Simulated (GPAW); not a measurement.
# GdNiGe3: parallel, opposed and spinless runs

A self-consistent run ends on one state, which hangs on the start. Several orders of GdNiGe3 are started in GPAW and their energies compared.

Method: PBE with U = 6 eV on Gd f; plane waves with GPAW's PAW setups, scalar-relativistic, in GPAW 26.7.0.

Report form: the programs' logs are mostly left out.

## (1) Starting point

It takes space group Cmmm (No. 65, orthorhombic). Conventional cell: a = 4.140 Å, b = 21.646 Å, c = 4.128 Å, α = 90.00°, β = 90.00°, γ = 90.00°. Nearest to Gd lie 10 Ge at 3.10 to 3.23 Å and 4 Ni at 3.18 Å. Ni has 5 Ge at 2.30 to 2.37 Å and 4 Gd at 3.18 Å nearest. Nearest to Ge lie 1 Ni at 2.30 Å and 2 Ge at 2.53 Å and 6 Gd at 3.10 to 3.23 Å. Nearest to Ge lie 2 Ni at 2.36 Å and 5 Ge at 2.48 to 2.92 Å and 2 Gd at 3.18 Å. Nearest to Ge lie 2 Ni at 2.37 Å and 5 Ge at 2.48 to 2.92 Å and 2 Gd at 3.17 Å. Farther neighbours are not listed.

The cell comes from a database of computed structures and need not be the stable phase.

## (2) Run 1 (ferro ++++)

The parallel start comes first: it fits the smallest cell, keeps the most symmetry and shows whether parallel moments form. A Hubbard U of customary size acts on the open shell; it was not fitted to this crystal.

File order1.py:

```python
import json
import numpy as np
from ase import Atoms
from ase.parallel import paropen, parprint
from gpaw import GPAW

atoms = Atoms(['Gd', 'Gd', 'Ni', 'Ni', 'Ge', 'Ge', 'Ge', 'Ge', 'Ge', 'Ge'],
    cell=[[2.070199, -10.823014, 0.0],
         [2.070199, 10.823014, 0.0],
         [0.0, 0.0, 4.127765]],
    scaled_positions=[[0.168436, 0.831564, 0.5],
         [0.831564, 0.168436, 0.5],
         [0.38983, 0.61017, 0.0],
         [0.61017, 0.38983, 0.0],
         [0.283452, 0.716548, 0.0],
         [0.716548, 0.283452, 0.0],
         [0.442826, 0.557174, 0.5],
         [0.557174, 0.442826, 0.5],
         [0.057261, 0.942739, 0.0],
         [0.942739, 0.057261, 0.0]],
    pbc=True,
    magmoms=[7.0, 7.0, 1.0, 1.0, 0.0, 0.0, 0.0, 0.0, 0.0, 0.0])
atoms.calc = GPAW(mode={'name': 'pw', 'ecut': 700},
    xc='PBE',
    kpts={'size': (8, 8, 8), 'gamma': True},
    occupations={'name': 'fermi-dirac', 'width': 0.05},
    convergence={'density': 1e-05, 'energy': 1e-05},
    maxiter=200,
    setups={'Gd': ':f,6.0'},
    symmetry={'tolerance': 1e-4},
    txt='order1.txt')
e = atoms.get_potential_energy(force_consistent=True)
res = {'free_energy': e, 'energy_sigma0': atoms.get_potential_energy(), 'fermi_energy': atoms.calc.get_fermi_level()}
res['moments'] = atoms.get_magnetic_moments().tolist()
res['total'] = atoms.get_magnetic_moment()
parprint('site moments (muB):', np.round(res['moments'], 3))
parprint(f"total moment: {res['total']:.3f} muB")
parprint(f'free energy: {e:.6f} eV')
atoms.calc.write('order1.gpw')
with paropen('results.json', 'w') as f:
    json.dump(res, f)
```

On the command line:

```console
$ OMP_NUM_THREADS=1 mpirun -n 4 gpaw python order1.py > order1.log
```

Elapsed: 23 min, on 4 MPI ranks of Intel Xeon Platinum 8488C (Sapphire Rapids), shared host; peak memory 4.3 GiB.

The program warns that the cell vectors are strongly skewed. A reduced cell would be the safer input.

Spin moment in the augmentation sphere by atom:

```csv
atom,spin moment in the augmentation sphere (μB)
Gd1,6.98
Gd2,6.98
Ni3,-0.02
Ni4,-0.02
Ge5,-0.01
Ge6,-0.01
Ge7,-0.01
Ge8,-0.01
Ge9,-0.01
Ge10,-0.01
```

This step gave:

- magnetization: 14.25 μB
- final state: ferromagnetic

The moments seeded on 2 Ni atoms fell under 0.15 μB.

After 20 cycles the largest moment stands at 6.98 μB.

## (3) Order 2, typed as antiferro +-+-

Another pattern of signs weighs the neighbour shells otherwise.

order2.py is the script of step 2 with these lines changed:

```diff
@@ -21,3 +21,3 @@
     pbc=True,
-    magmoms=[7.0, 7.0, 1.0, 1.0, 0.0, 0.0, 0.0, 0.0, 0.0, 0.0])
+    magmoms=[7.0, -7.0, 1.0, -1.0, 0.0, 0.0, 0.0, 0.0, 0.0, 0.0])
 atoms.calc = GPAW(mode={'name': 'pw', 'ecut': 700},
@@ -30,3 +30,3 @@
     symmetry={'tolerance': 1e-4},
-    txt='order1.txt')
+    txt='order2.txt')
 e = atoms.get_potential_energy(force_consistent=True)
@@ -38,3 +38,3 @@
 parprint(f'free energy: {e:.6f} eV')
-atoms.calc.write('order1.gpw')
+atoms.calc.write('order2.gpw')
 with paropen('results.json', 'w') as f:
```

On the command line:

```console
$ OMP_NUM_THREADS=1 mpirun -n 4 gpaw python order2.py > order2.log
```

Elapsed: 23 min, on 4 MPI ranks; peak memory 4.1 GiB.

Spin moment in the augmentation sphere by atom:

```csv
atom,spin moment in the augmentation sphere (μB)
Gd1,6.99
Gd2,-6.99
Ni3,0.01
Ni4,-0.01
Ge5,0.01
Ge6,-0.01
Ge7,0.00
Ge8,0.00
Ge9,0.00
Ge10,0.00
```

This step gave:

```yaml
magnetization: 0 μB
final_state: antiferromagnetic
```

The moments seeded on 2 Ni atoms fell under 0.15 μB.

It lies 2.46 meV a seeded atom under the first start, and its largest moment is 6.99 μB against 6.98 μB.

## (4) Start 3: no spin polarisation

A run without seeds gives the energy of the state without moments.

nospin.py is the script of step 3 with these lines changed:

```diff
@@ -20,4 +20,3 @@
          [0.942739, 0.057261, 0.0]],
-    pbc=True,
-    magmoms=[7.0, -7.0, 1.0, -1.0, 0.0, 0.0, 0.0, 0.0, 0.0, 0.0])
+    pbc=True)
 atoms.calc = GPAW(mode={'name': 'pw', 'ecut': 700},
@@ -30,11 +29,7 @@
     symmetry={'tolerance': 1e-4},
-    txt='order2.txt')
+    txt='nospin.txt')
 e = atoms.get_potential_energy(force_consistent=True)
 res = {'free_energy': e, 'energy_sigma0': atoms.get_potential_energy(), 'fermi_energy': atoms.calc.get_fermi_level()}
-res['moments'] = atoms.get_magnetic_moments().tolist()
-res['total'] = atoms.get_magnetic_moment()
-parprint('site moments (muB):', np.round(res['moments'], 3))
-parprint(f"total moment: {res['total']:.3f} muB")
 parprint(f'free energy: {e:.6f} eV')
-atoms.calc.write('order2.gpw')
+atoms.calc.write('nospin.gpw')
 with paropen('results.json', 'w') as f:
```

On the command line:

```console
$ OMP_NUM_THREADS=1 mpirun -n 4 gpaw python nospin.py > nospin.log
```

Run time: 38 min. Hardware: 4 MPI ranks; peak memory 3 GiB; 2.6 h of CPU time.

This step gave:

| Item | Value |
| --- | --- |
| final state | non-magnetic (no spin polarisation) |

It lies 5898 meV a seeded atom over the first start.

## (5) The states side by side

These are free energies at a smearing of 0.05 eV, so its entropy term is in the differences. They are divided by the number of seeded atoms, so that cells of unlike size compare.

Orders:

```csv
start,final state,typed order kept,energy over the lowest (meV a seeded atom),largest site moment (μB),net moment (μB a primitive cell),mesh matched,CPU time (s)
ferro ++++,ferromagnetic,no,2.455,6.98,14.25,yes,5571
antiferro +-+-,antiferromagnetic,no,0,6.99,0,yes,5411
no spin polarisation,non-magnetic,-,5901,0,0,yes,9182
```

## (6) Summary of results

| Property | Result |
| --- | --- |
| lowest state found | antiferromagnetic (typed antiferro +-+-) |
| largest site moment | 6.99 μB |
| next state | ferromagnetic, 2.46 meV a seeded atom higher |
| run without spin seeds, over the lowest | 5901 meV a seeded atom |

**Reading.** The lowest state found is antiferromagnetic, reached from the start antiferro +-+-, with moments up to 6.99 μB. The two lowest states lie so close that the mesh, the functional or spin–orbit coupling could swap them. The divisor counts seeded atoms that end without a moment (2 of 4 in the lowest run); counted by the atoms that keep one, the energies are 2 times larger. Under a U a spinless open shell is left with part-filled orbitals, which the U penalises, so its energy is no clean measure of what the moments gain. This is the lowest of 3 finished starts, no proof of the ground state. The f shell is half filled, so the spin-only picture is fair.

[Logs and program files are shortened in this print: banners, set-up blocks, solver, clock and traceback lines can be left out without a mark of their own.]

[Logs are printed without paths, hosts, clocks, repeated set-up lines and the standing remarks that a program may print on its own settings, such as how far it seeks lower states.]

[Hosts, paths, dates, database ids (printed as entryN), source tags and the programs' standing remarks are cut or masked in the printed files.]

[Where a cell is said to come from a database of computed structures, the database is the Materials Project.]
